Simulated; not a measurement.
**Charge state +1 of O_i (8-fold void) in SiO2 (P3_221)**

Wanted: the geometry of O_i (8-fold void) at charge +1 in SiO2 (P3_221), and the states that it brings. We take a cell of 72 host atoms with 1 O put in.

Main program and level: unnamed code; plane-wave PAW DFT, PBEsol and r2SCAN; relaxation and single points of a defect supercell at fixed charge in a uniform background.

## 1. The starting structure

The cell holds 73 atoms: 24 Si and 49 O. Cell: a = 9.896 Å, b = 9.896 Å, c = 10.882 Å, α = 90.0°, β = 90.0°, γ = 120.0°. It derives from SiO2 (space group P3_221). Nearest the centre at fractional (1.000, 0.174, 0.417): O73 at 0.00 Å, O53 at 2.28 Å, O4 at 2.28 Å, O59 at 2.28 Å, O7 at 2.28 Å, O15 at 2.39 Å, O45 at 2.39 Å, Si11 at 2.48 Å. The cell carries charge +1.

Structure file:

```xyz
73
Lattice="9.8960 0.0000 0.0000 -4.9480 8.5702 0.0000 0.0000 0.0000 10.8825" Properties=species:S:1:pos:R:3 pbc="T T T"
Si   -1.1637    2.0156    1.8137
Si    1.3103    2.2695    0.0000
Si    2.3274    0.0000    3.6275
O    -1.0931    3.1412    2.9807
O     0.7930    3.6611    4.7945
O     0.3002    1.7678    1.1670
O     1.3809    1.1438    4.2742
O     2.7742    2.5173    0.6467
O     3.2670    0.6239    2.4605
Si   -1.1637    2.0156    7.2550
Si    1.3103    2.2695    5.4412
Si    2.3274    0.0000    9.0687
O    -1.0931    3.1412    8.4220
O     0.7930    3.6611   10.2357
O     0.3002    1.7678    6.6082
O     1.3809    1.1438    9.7155
O     2.7742    2.5173    6.0880
O     3.2670    0.6239    7.9017
Si   -3.6377    6.3007    1.8137
Si   -1.1637    6.5546    0.0000
Si   -0.1466    4.2851    3.6275
O    -3.5671    7.4263    2.9807
O    -1.6810    7.9462    4.7945
O    -2.1738    6.0529    1.1670
O    -1.0931    5.4289    4.2742
O     0.3002    6.8024    0.6467
O     0.7930    4.9090    2.4605
Si   -3.6377    6.3007    7.2550
Si   -1.1637    6.5546    5.4412
Si   -0.1466    4.2851    9.0687
O    -3.5671    7.4263    8.4220
O    -1.6810    7.9462   10.2357
O    -2.1738    6.0529    6.6082
O    -1.0931    5.4289    9.7155
O     0.3002    6.8024    6.0880
O     0.7930    4.9090    7.9017
Si    3.7843    2.0156    1.8137
Si    6.2583    2.2695    0.0000
Si    7.2754    0.0000    3.6275
O     3.8549    3.1412    2.9807
O     5.7410    3.6611    4.7945
O     5.2481    1.7678    1.1670
O     6.3288    1.1438    4.2742
O     7.7221    2.5173    0.6467
O     8.2149    0.6239    2.4605
Si    3.7843    2.0156    7.2550
Si    6.2583    2.2695    5.4412
Si    7.2754    0.0000    9.0687
O     3.8549    3.1412    8.4220
O     5.7410    3.6611   10.2357
O     5.2481    1.7678    6.6082
O     6.3288    1.1438    9.7155
O     7.7221    2.5173    6.0880
O     8.2149    0.6239    7.9017
Si    1.3103    6.3007    1.8137
Si    3.7843    6.5546    0.0000
Si    4.8014    4.2851    3.6275
O     1.3809    7.4263    2.9807
O     3.2670    7.9462    4.7945
O     2.7742    6.0529    1.1670
O     3.8549    5.4289    4.2742
O     5.2481    6.8024    0.6467
O     5.7410    4.9090    2.4605
Si    1.3103    6.3007    7.2550
Si    3.7843    6.5546    5.4412
Si    4.8014    4.2851    9.0687
O     1.3809    7.4263    8.4220
O     3.2670    7.9462   10.2357
O     2.7742    6.0529    6.6082
O     3.8549    5.4289    9.7155
O     5.2481    6.8024    6.0880
O     5.7410    4.9090    7.9017
O     9.0362    1.4891    4.5344
```

Screening for the image-charge correction: ε∞ = (2.49, 2.49, 2.52), ε0 = (4.62, 4.62, 4.85), from a response run on this crystal (DFPT, PBEsol) at that run's own cell.

The cell's shortest repeat is 9.9 Å.

The run is spin-polarised, with the moment locked to 1 μB.

## 2. Geometry, PBEsol

Each atom starts 0.05 Å or so off its site in a random direction: a symmetric start keeps its symmetry, and would miss off-centre moves and Jahn–Teller distortions. Forces are taken at one point at (¼, ¼, ¼). The cell holds 1 electron fewer than the neutral one, with a uniform background that keeps it neutral on the whole. The electron count is odd, so at least one spin is unpaired; this run locks the moment at 1 μB.

File qp1_M1.relax/input.yaml:

```yaml
crystal:
  lattice:
    - [4.94798667, 0.0, 0.0]
    - [-2.47399333, 4.28508215, 0.0]
    - [0.0, 0.0, 5.44123921]
  atoms:
    - { symbol: Si, position: [0.0, 0.47037431, 0.33333333] }
    - { symbol: Si, position: [0.52962569, 0.52962569, 0.0] }
    - { symbol: Si, position: [0.47037431, 0.0, 0.66666667] }
    - { symbol: O, position: [0.1456078, 0.73306497, 0.54780649] }
    - { symbol: O, position: [0.58745717, 0.8543922, 0.88113982] }
    - { symbol: O, position: [0.26693503, 0.41254283, 0.21447315] }
    - { symbol: O, position: [0.41254283, 0.26693503, 0.78552685] }
    - { symbol: O, position: [0.8543922, 0.58745717, 0.11886018] }
    - { symbol: O, position: [0.73306497, 0.1456078, 0.45219351] }
  supercell: [2, 2, 2]
  defects:
    - { interstitial: { symbol: O, position: [1.0, 0.173757, 0.416667] } }
total_charge: 1
basis:
  ecutwfc: 420
  xc_grid: 2
hamiltonian:
  xc: pbesol
kpoints:
  mp_grid: { grid: [1, 1, 1], shift: [0.25, 0.25, 0.25] }
magnetization:
  spin_polarized: true
  initial_magnetization: 1
  spin_locking: { lock_magnetization: hard }
scf:
  occupations: { method: fixed }
  max_iter: 80
output:
  forces: true
  charged_corrections: { epsilon: [2.49, 2.49, 2.52], static_epsilon: [4.62, 4.62, 4.85] }
relax:
  f_tol: 0.02
  max_steps: 80
  random_displacement: { amplitude: 0.05, seed: 797 }
checkpoint:
  write: "../qp1_M1.relax.run"
  compress: false
  write_wavefunctions: true
  write_every: 100000
```

Command:

```sh
$ dft run input.yaml --threads 8 --pin off --max-ram 22609MiB --backend cpu --events-out ev --progress --plain --runs-dir out
```

Numbers of over 12 decimals in the logs are rounded to 6 here.

Log:

```text
[... repeated set-up lines and file paths are left out, and long positions are rounded to six places ...]
Engine: dft, aarch64-unknown-linux-gnu
Pseudopotentials: kind: paw
Pseudopotential: Si, paw, valence charge 4, recommended cutoff 420 eV (normal), Si.paw
Pseudopotential: O, paw, valence charge 6, recommended cutoff 420 eV (normal), O.paw
Functional definition: PBEsol
  exchange = pbesol_x
  correlation = pbesol_c
Crystal: 73 atoms, lattice volume = 922.944 Å³
Basis set: ecut = 420 eV, 18049 PW (Γ), exchange–correlation on 144×144×150 points (8 copies of the dense FFT grid, shifted against one another)
Bands: 268, of which v1, the nominal top of the filled ones, is band 195 counted from 1 (194 counted from 0)
Symmetry: 1 space group operations
k-points: 1
Non-local potential: Si, projectors of the file, l = 0: 2, l = 1: 2, l = 2: 2
Non-local potential: O, projectors of the file, l = 0: 2, l = 1: 2, l = 2: 1
PAW form: soft (Blöchl's): semilocal exchange-correlation on the pseudo side does not see the compensation charge
PAW frozen core: Si, regenerated for the run's functional, and the local potential with it (the file was generated under x = pbe(κ = 0.804, μ = 0.219515), c = pbe(β = 0.066725))
PAW frozen core: O, regenerated for the run's functional, and the local potential with it (the file was generated under x = pbe(κ = 0.804, μ = 0.219515), c = pbe(β = 0.066725))
PAW one-centre angular grid: Si, 110 points (default); XC on 64 Gauss nodes
PAW one-centre angular grid: O, 110 points (default); XC on 64 Gauss nodes
Initial density: superposition of atomic densities (chi_scale 0.1, normalization cell, long waves kept (reshape's long-wave potential 0.17 eV rms))
Starting moments: Σ|m| = 1 μB on 73 of 73 sites
Initial wavefunctions: pseudopotential atomic-orbital guess
Functional: x = pbesol(κ = 0.804, μ = 0.123457), c = pbesol(β = 0.046)
SCF iter   1: F=—  HF=-42514.977639 eV  |F-HF|=—  |Δ(HF+E_count)|=         —  Δρ=6.92e-2 (↑6.46e-2 ↓6.92e-2)  dr2=1.53e2  dr2_m=1.11e0  M=1.000 μB ∫|m|=1.048 μB  β_m=0.30  ethr=3.10e-3  ⟨swp⟩=5.0  Hψ=1739  notcnv=0  defer=142
preconditioner: auto → Resta (q_TF=auto, 2.362 Å⁻¹)  ε∞=2.8  [insulator: Δε(μ)=0.163 eV  Ē_g=17.804 eV  n_scr=212 (ndim 8)  ℏωp=24.1 eV  f_vac=0.007  ε∞_Penn≈2.8]
spin=Collinear: Resta preconditioning applied to the charge; magnetization (m = ρ↑ − ρ↓) channel mixes plain (no charge-response kernel on spin).
SCF iter   2: F=—  HF=-42479.125829 eV  |F-HF|=—  |Δ(HF+E_count)|=    3.59e1  Δρ=3.16e-2 (↑3.16e-2 ↓3.02e-2)  dr2=3.03e1  dr2_m=3.91e-1  M=1.000 μB ∫|m|=1.098 μB  β_m=0.39  ethr=3.10e-3  ⟨swp⟩=3.0  Hψ=955  notcnv=0  defer=143
SCF iter   3: F=—  HF=-42473.651785 eV  |F-HF|=—  |Δ(HF+E_count)|=    5.47e0  Δρ=2.58e-2 (↑2.30e-2 ↓2.58e-2)  dr2=1.32e1  dr2_m=2.28e-1  M=1.000 μB ∫|m|=1.069 μB  β_m=0.38  ethr=3.10e-3  ⟨swp⟩=3.0  Hψ=855  notcnv=0  defer=143
SCF iter   4: F=—  HF=-42472.800653 eV  |F-HF|=—  |Δ(HF+E_count)|=   8.51e-1  Δρ=2.15e-2 (↑2.15e-2 ↓1.62e-2)  dr2=1.67e1  dr2_m=1.42e-1  M=1.000 μB ∫|m|=1.591 μB  β_m=0.47  ethr=3.10e-3  ⟨swp⟩=2.0  Hψ=852  notcnv=0  defer=143
SCF iter   5: F=—  HF=-42474.539543 eV  |F-HF|=—  |Δ(HF+E_count)|=    1.74e0  Δρ=1.84e-2 (↑1.84e-2 ↓1.83e-2)  dr2=9.89e0  dr2_m=7.34e-2  M=1.000 μB ∫|m|=1.183 μB  β_m=0.38  ethr=3.10e-3  ⟨swp⟩=3.0  Hψ=856  notcnv=0  defer=143
SCF iter   6: F=—  HF=-42473.592957 eV  |F-HF|=—  |Δ(HF+E_count)|=   9.47e-1  Δρ=1.39e-2 (↑1.39e-2 ↓1.33e-2)  dr2=6.01e0  dr2_m=4.19e-2  M=1.000 μB ∫|m|=1.244 μB  β_m=0.69  ethr=2.54e-3  ⟨swp⟩=2.0  Hψ=555  notcnv=0  defer=137
SCF iter   7: F=—  HF=-42472.804454 eV  |F-HF|=—  |Δ(HF+E_count)|=   7.89e-1  Δρ=7.83e-3 (↑7.80e-3 ↓7.83e-3)  dr2=2.56e0  dr2_m=2.86e-2  M=1.000 μB ∫|m|=1.428 μB  β_m=0.73  ethr=1.54e-3  ⟨swp⟩=2.0  Hψ=553  notcnv=0  defer=143
SCF iter   8: F=—  HF=-42472.703092 eV  |F-HF|=—  |Δ(HF+E_count)|=   1.01e-1  Δρ=1.46e-2 (↑1.46e-2 ↓9.00e-3)  dr2=2.02e0  dr2_m=5.51e-1  M=1.000 μB ∫|m|=1.968 μB  β_m=0.54  ethr=6.57e-4  ⟨swp⟩=2.0  Hψ=556  notcnv=0  defer=143
SCF iter   9: F=—  HF=-42472.649720 eV  |F-HF|=—  |Δ(HF+E_count)|=   5.34e-2  Δρ=1.16e-2 (↑1.16e-2 ↓5.04e-3)  dr2=1.01e0  dr2_m=4.51e-1  M=1.000 μB ∫|m|=2.061 μB  β_m=0.40  ethr=5.20e-4  ⟨swp⟩=2.0  Hψ=404  notcnv=0  defer=138
SCF iter  10: F=—  HF=-42472.710403 eV  |F-HF|=—  |Δ(HF+E_count)|=   6.07e-2  Δρ=9.09e-3 (↑9.09e-3 ↓4.29e-3)  dr2=9.47e-1  dr2_m=1.87e-1  M=1.000 μB ∫|m|=2.045 μB  β_m=0.41  ethr=2.59e-4  ⟨swp⟩=2.0  Hψ=773  notcnv=0  defer=143
SCF iter  11: F=—  HF=-42472.769895 eV  |F-HF|=—  |Δ(HF+E_count)|=   5.95e-2  Δρ=1.31e-2 (↑1.31e-2 ↓2.08e-3)  dr2=2.39e0  dr2_m=4.12e-1  M=1.000 μB ∫|m|=2.908 μB  β_m=0.20  ethr=2.44e-4  ⟨swp⟩=2.0  Hψ=700  notcnv=0  defer=143  recentre
SCF iter  12: F=—  HF=-42472.693192 eV  |F-HF|=—  |Δ(HF+E_count)|=   7.67e-2  Δρ=5.77e-3 (↑5.77e-3 ↓2.34e-3)  dr2=3.21e-1  dr2_m=1.06e-1  M=1.000 μB ∫|m|=2.417 μB  β_m=0.71  ethr=2.44e-4  ⟨swp⟩=2.0  Hψ=701  notcnv=0  defer=137
SCF iter  13: F=—  HF=-42472.796515 eV  |F-HF|=—  |Δ(HF+E_count)|=   1.03e-1  Δρ=8.55e-3 (↑8.55e-3 ↓2.54e-3)  dr2=1.44e0  dr2_m=9.73e-2  M=1.000 μB ∫|m|=2.098 μB  β_m=0.51  ethr=8.24e-5  ⟨swp⟩=3.0  Hψ=714  notcnv=0  defer=143  recentre
SCF iter  14: F=—  HF=-42472.735847 eV  |F-HF|=—  |Δ(HF+E_count)|=   6.07e-2  Δρ=9.23e-3 (↑9.23e-3 ↓1.95e-3)  dr2=1.07e0  dr2_m=2.04e-1  M=1.000 μB ∫|m|=2.809 μB  β_m=0.43  ethr=8.24e-5  ⟨swp⟩=3.0  Hψ=856  notcnv=0  defer=143
SCF iter  15: F=—  HF=-42472.715825 eV  |F-HF|=—  |Δ(HF+E_count)|=   2.00e-2  Δρ=6.71e-3 (↑6.71e-3 ↓1.31e-3)  dr2=5.70e-1  dr2_m=1.08e-1  M=1.000 μB ∫|m|=2.700 μB  β_m=0.44  ethr=8.24e-5  ⟨swp⟩=2.0  Hψ=627  notcnv=0  defer=143
SCF iter  16: F=—  HF=-42472.727219 eV  |F-HF|=—  |Δ(HF+E_count)|=   1.14e-2  Δρ=8.33e-3 (↑8.33e-3 ↓6.38e-4)  dr2=9.37e-1  dr2_m=1.53e-1  M=1.000 μB ∫|m|=2.853 μB  β_m=0.35  ethr=8.24e-5  ⟨swp⟩=2.0  Hψ=406  notcnv=0  defer=143
SCF iter  17: F=—  HF=-42472.718735 eV  |F-HF|=—  |Δ(HF+E_count)|=   8.48e-3  Δρ=4.85e-3 (↑4.85e-3 ↓6.79e-4)  dr2=3.56e-1  dr2_m=4.65e-2  M=1.000 μB ∫|m|=2.274 μB  β_m=0.30  ethr=8.24e-5  ⟨swp⟩=2.0  Hψ=480  notcnv=0  defer=143
SCF iter  18: F=—  HF=-42472.709739 eV  |F-HF|=—  |Δ(HF+E_count)|=   9.00e-3  Δρ=1.47e-3 (↑1.47e-3 ↓5.00e-4)  dr2=3.08e-2  dr2_m=5.28e-3  M=1.000 μB ∫|m|=2.429 μB  β_m=0.50  ethr=8.24e-5  ⟨swp⟩=1.0  Hψ=402  notcnv=0  defer=136
SCF iter  19: F=—  HF=-42472.717728 eV  |F-HF|=—  |Δ(HF+E_count)|=   7.99e-3  Δρ=2.53e-3 (↑2.53e-3 ↓7.19e-4)  dr2=1.07e-1  dr2_m=1.18e-2  M=1.000 μB ∫|m|=2.393 μB  β_m=0.50  ethr=7.91e-6  ⟨swp⟩=2.5  Hψ=715  notcnv=0  defer=143
[...]
relax step  14: F+E_penalty+E_count = -42477.57796830 eV  Δ(F+E_penalty+E_count) = -1.079e-1 eV  max|allowed force component| = 6.503e-1 eV/Å  Δτ_max = 0.1963 Å  (7 SCF iters, dr2 threshold 7.86e-5 eV, accepted)
relax step  15: F+E_penalty+E_count = -42477.66970423 eV  Δ(F+E_penalty+E_count) = -9.174e-2 eV  max|allowed force component| = 1.933e-1 eV/Å  Δτ_max = 0.2000 Å  (7 SCF iters, dr2 threshold 1.00e-4 eV, accepted)
relax step  16: F+E_penalty+E_count = -42477.65127616 eV  Δ(F+E_penalty+E_count) = +1.843e-2 eV  max|allowed force component| = 8.885e-1 eV/Å  Δτ_max = 0.2000 Å  (9 SCF iters, dr2 threshold 3.30e-6 eV, rejected (line search))
relax step  17: F+E_penalty+E_count = -42477.70791207 eV  Δ(F+E_penalty+E_count) = -3.821e-2 eV  max|allowed force component| = 1.360e-1 eV/Å  Δτ_max = 0.1000 Å  (10 SCF iters, accepted)
relax step  18: F+E_penalty+E_count = -42477.72027312 eV  Δ(F+E_penalty+E_count) = -1.236e-2 eV  max|allowed force component| = 6.854e-2 eV/Å  Δτ_max = 0.0530 Å  (8 SCF iters, dr2 threshold 1.63e-6 eV, accepted)
relax step  19: F+E_penalty+E_count = -42477.72252557 eV  Δ(F+E_penalty+E_count) = -2.252e-3 eV  max|allowed force component| = 6.313e-2 eV/Å  Δτ_max = 0.0302 Å  (8 SCF iters, dr2 threshold 1.19e-6 eV, accepted)
relax step  20: F+E_penalty+E_count = -42477.72397517 eV  Δ(F+E_penalty+E_count) = -1.450e-3 eV  max|allowed force component| = 7.256e-2 eV/Å  Δτ_max = 0.0307 Å  (8 SCF iters, dr2 threshold 1.01e-6 eV, accepted)
relax step  21: F+E_penalty+E_count = -42477.72463147 eV  Δ(F+E_penalty+E_count) = -6.563e-4 eV  max|allowed force component| = 5.249e-2 eV/Å  Δτ_max = 0.0208 Å  (6 SCF iters, dr2 threshold 4.47e-6 eV, accepted)
relax step  22: F+E_penalty+E_count = -42477.72509248 eV  Δ(F+E_penalty+E_count) = -4.610e-4 eV  max|allowed force component| = 1.457e-2 eV/Å  Δτ_max = 0.0111 Å  (6 SCF iters, dr2 threshold 1.44e-6 eV, accepted)
iter 1 solved again at ethr=3.01e-11 eV; its pass at ethr=3.10e-3 eV (dr2=1.17e-7 eV) is discarded
SCF iter   1: F=—  HF=-42477.725092 eV  |F-HF|=—  |Δ(HF+E_count)|=         —  Δρ=2.45e-6 (↑2.04e-6 ↓2.45e-6)  dr2=1.17e-7  dr2_m=9.71e-9  M=1.000 μB ∫|m|=1.068 μB  β_m=0.30  ethr=3.01e-11  ⟨swp⟩=1.0  Hψ=1220  notcnv=0  defer=136
iter 2 did not close the SCF: its close was put off for a magnetic moment that had not settled (scf_convergence_deferred on its scf_iter line)
SCF iter   2: F=-42477.725093 eV  HF=-42477.725092 eV  |F-HF|=2.55e-8  |Δ(HF+E_count)|=   9.51e-9  Δρ=1.62e-6 (↑1.32e-6 ↓1.62e-6)  dr2=5.28e-8  dr2_m=5.81e-9  M=1.000 μB ∫|m|=1.068 μB  β_m=0.55  ethr=2.57e-11  ⟨swp⟩=1.0  Hψ=1237  notcnv=0
SCF iter   3: F=-42477.725093 eV  HF=-42477.725093 eV  |F-HF|=5.82e-9  |Δ(HF+E_count)|=   3.07e-8  Δρ=6.21e-7 (↑5.07e-7 ↓6.21e-7)  dr2=1.05e-8  dr2_m=9.18e-10  M=1.000 μB ∫|m|=1.068 μB  ethr=1.36e-11  ⟨swp⟩=1.5  Hψ=1324  notcnv=0
SCF 23 converged in 3 iterations: F = -42477.725093 eV  dr2 = 1.05e-8
relax step  23: F+E_penalty+E_count = -42477.72509252 eV  Δ(F+E_penalty+E_count) = -4.028e-8 eV  max|allowed force component| = 1.459e-2 eV/Å  Δτ_max = 0.0000 Å  (3 SCF iters, accepted)
NSCF: frozen V_eff on 1 k-points
the band table was solved once a step of the walk had ended and its energy, with any forces and stress, was formed, with the checks that follow a solve (2899 applications of the Hamiltonian). They found nothing against the state; [...]
SCF converged after 3 iterations
Magnetization: 1.0000 μB (195.0000 up, 194.0000 down)
Absolute magnetization: 1.0707 μB (∫|ρ↑−ρ↓|, with the PAW one-centre terms)
Spin contamination: 0.0020 ħ² per cell (⟨S²⟩ above its minimum at these occupations)
Per-site moments (μB) at R_I (Å): [(-0.000206672, 0.667536), (4.809358616272803e-5, 0.667663), (-0.000571797, 0.652817), [... 70 left out ...]
Free energy (F): -42477.725093 eV
Harris-Foulkes:  -42477.725093 eV  (|F-HF|=5.82e-9)
Internal energy: -42477.725093 eV  (E = F + TS)
E sigma→0 (E₀):  -42477.725093 eV
Fermi energy:    2.480910 (↑ 2.404035, ↓ 2.480910) eV
--- Per-component energies (eV) ---
  E_band       = -1735.544765
  E_kinetic    = 9771.546671
  E_local      = -23968.107600  (includes V_loc(G=0)·N_el)
  E_nonlocal   = 2949.401152
  E_hartree    = 8551.606868
  E_xc         = -4896.723419
  E_vxc        = -5724.212722  (∫ρ·V_xc dr)
  E_paw        = -19489.657002  (= ΣΔE_a)
  E_vpaw       = -1867.513434  (= ΣTr[D̂ρ^β])
  E_aug_tail   = 0.126358  (compensation charges beyond the density's cutoff)
  E_ewald      = -15398.404684
  E_core_change = 2.486563  (= ΣΔE_core)
  E_smearing   = -0.000000  (= −TS)
  E_closure    = -0.000000  (closes the sum)
  E_deformation_potential = 11.802315  (in the stress; not in F)
  Σ components = -42477.725093   (vs F -42477.725093, Δ=0.00e0)
--- Forces (eV/Å), atoms counted from 1 ---
  atom   1  Si     0.00110252     0.00290241     0.00160143
  atom   2  Si    -0.00309094    -0.00341608     0.00271368
  [... 1 atom left out ...]
  atom   4  O     -0.00260008    -0.00142631    -0.00082020
  atom   5  O     -0.00018396    -0.00162231    -0.00219107
  [... 1 atom left out ...]
  atom   7  O     -0.00019735     0.00406886     0.00070827
  [... 3 atoms left out ...]
  atom  11  Si    -0.00401824     0.00224232     0.00831020
  [... 3 atoms left out ...]
  atom  15  O     -0.00089305    -0.00185302     0.00066122
  [... 23 atoms left out ...]
  atom  39  Si    -0.00476872     0.00544934    -0.01459288
  [... 5 atoms left out ...]
  atom  45  O     -0.00114790    -0.00180843     0.00424530
  [... 7 atoms left out ...]
  atom  53  O      0.00218432    -0.00186427     0.00132515
  [... 5 atoms left out ...]
  atom  59  O      0.00381691    -0.00599483     0.00641637
  [... 13 atoms left out ...]
  atom  73  O     -0.00258053    -0.00304459    -0.00095232
  max |Σ_I F_I| component: 4.39e-5 eV/Å
--- Charged-cell corrections in eV (Makov–Payne, q = +1.000 e, ε = [4.620, 4.620, 4.850]) ---
  F (periodic)     = -42477.725093  (uncorrected; the corrections below are reported, never added to it)
  E_corr1          = +0.447357  (monopole, q²α_M/2ε̄L, of the cell on which ε is isotropic)
  F Makov-Payne    = -42477.277736  (F + E_corr1; no measured alignment; for a localised charge, not one spread in a band: unchecked)
  no potential alignment in this run, which stands beside a crystal: run the host's input off dft write-host-input, and read the two finished runs by dft place-levels (neither reads a slab, a wire or a sheet, whose cell leaves a vacuum)
--- Band table (eV) ---
  k-point 0 ↑: bands = ["-21.3717", "-16.7806", "-16.6755", "-16.5481", [... 260 left out ...] "14.0362", "14.1208", "14.1509", "14.1846"]
  k-point 0 ↓: bands = ["-20.8847", "-16.7738", "-16.6674", "-16.5408", [... 260 left out ...] "14.0461", "14.1267", "14.1571", "14.1912"]
--- Relaxed structure (23 steps of the walk, 22 accepted, 0 SCFs on fresh bases) ---
  F+E_penalty+E_count = -42477.72509252 eV   max|allowed force component| = 1.459e-2 eV/Å
  atoms:
    - { symbol: Si, position: [-0.007590, 0.237079, 0.164837] }
    - { symbol: Si, position: [0.258981, 0.266848, 0.003127] }
    [... 1 atom left out ...]
    - { symbol: O, position: [0.066099, 0.368797, 0.272696] }
    - { symbol: O, position: [0.292970, 0.419566, 0.431238] }
    [... 1 atom left out ...]
    - { symbol: O, position: [0.199024, 0.116867, 0.404556] }
    [... 3 atoms left out ...]
    - { symbol: Si, position: [0.271330, 0.277595, 0.513267] }
    [... 3 atoms left out ...]
    - { symbol: O, position: [0.137062, 0.211779, 0.614302] }
    [... 23 atoms left out ...]
    - { symbol: Si, position: [0.724876, 0.000680, 0.333011] }
    [... 5 atoms left out ...]
    - { symbol: O, position: [0.851001, 0.077147, 0.222234] }
    [... 7 atoms left out ...]
    - { symbol: O, position: [0.927459, 0.291181, 0.557477] }
    [... 5 atoms left out ...]
    - { symbol: O, position: [0.788336, 0.928093, 0.438049] }
    [... 13 atoms left out ...]
    - { symbol: O, position: [0.059931, 0.098362, 0.366417] }
```

The job ended after 9.4 min (8 threads of Arm Neoverse V2, shared host; peak memory 2.8 GiB; 56 min of CPU time).

(Continued in part 2 of 2.)

[Logs are printed without paths, hosts, clocks, repeated set-up lines and the standing remarks that a program may print on its own settings, such as how far it seeks lower states.]

[Hosts, paths, dates, database ids (printed as entryN), source tags and the programs' standing remarks are cut or masked in the printed files.]

[A defect's name tells the site on which it was built; relaxed atoms can leave that site.]

[For some hosts the program warned that the k-mesh of the response run may be too coarse for force constants and the static dielectric constant; such warnings are not shown here.]
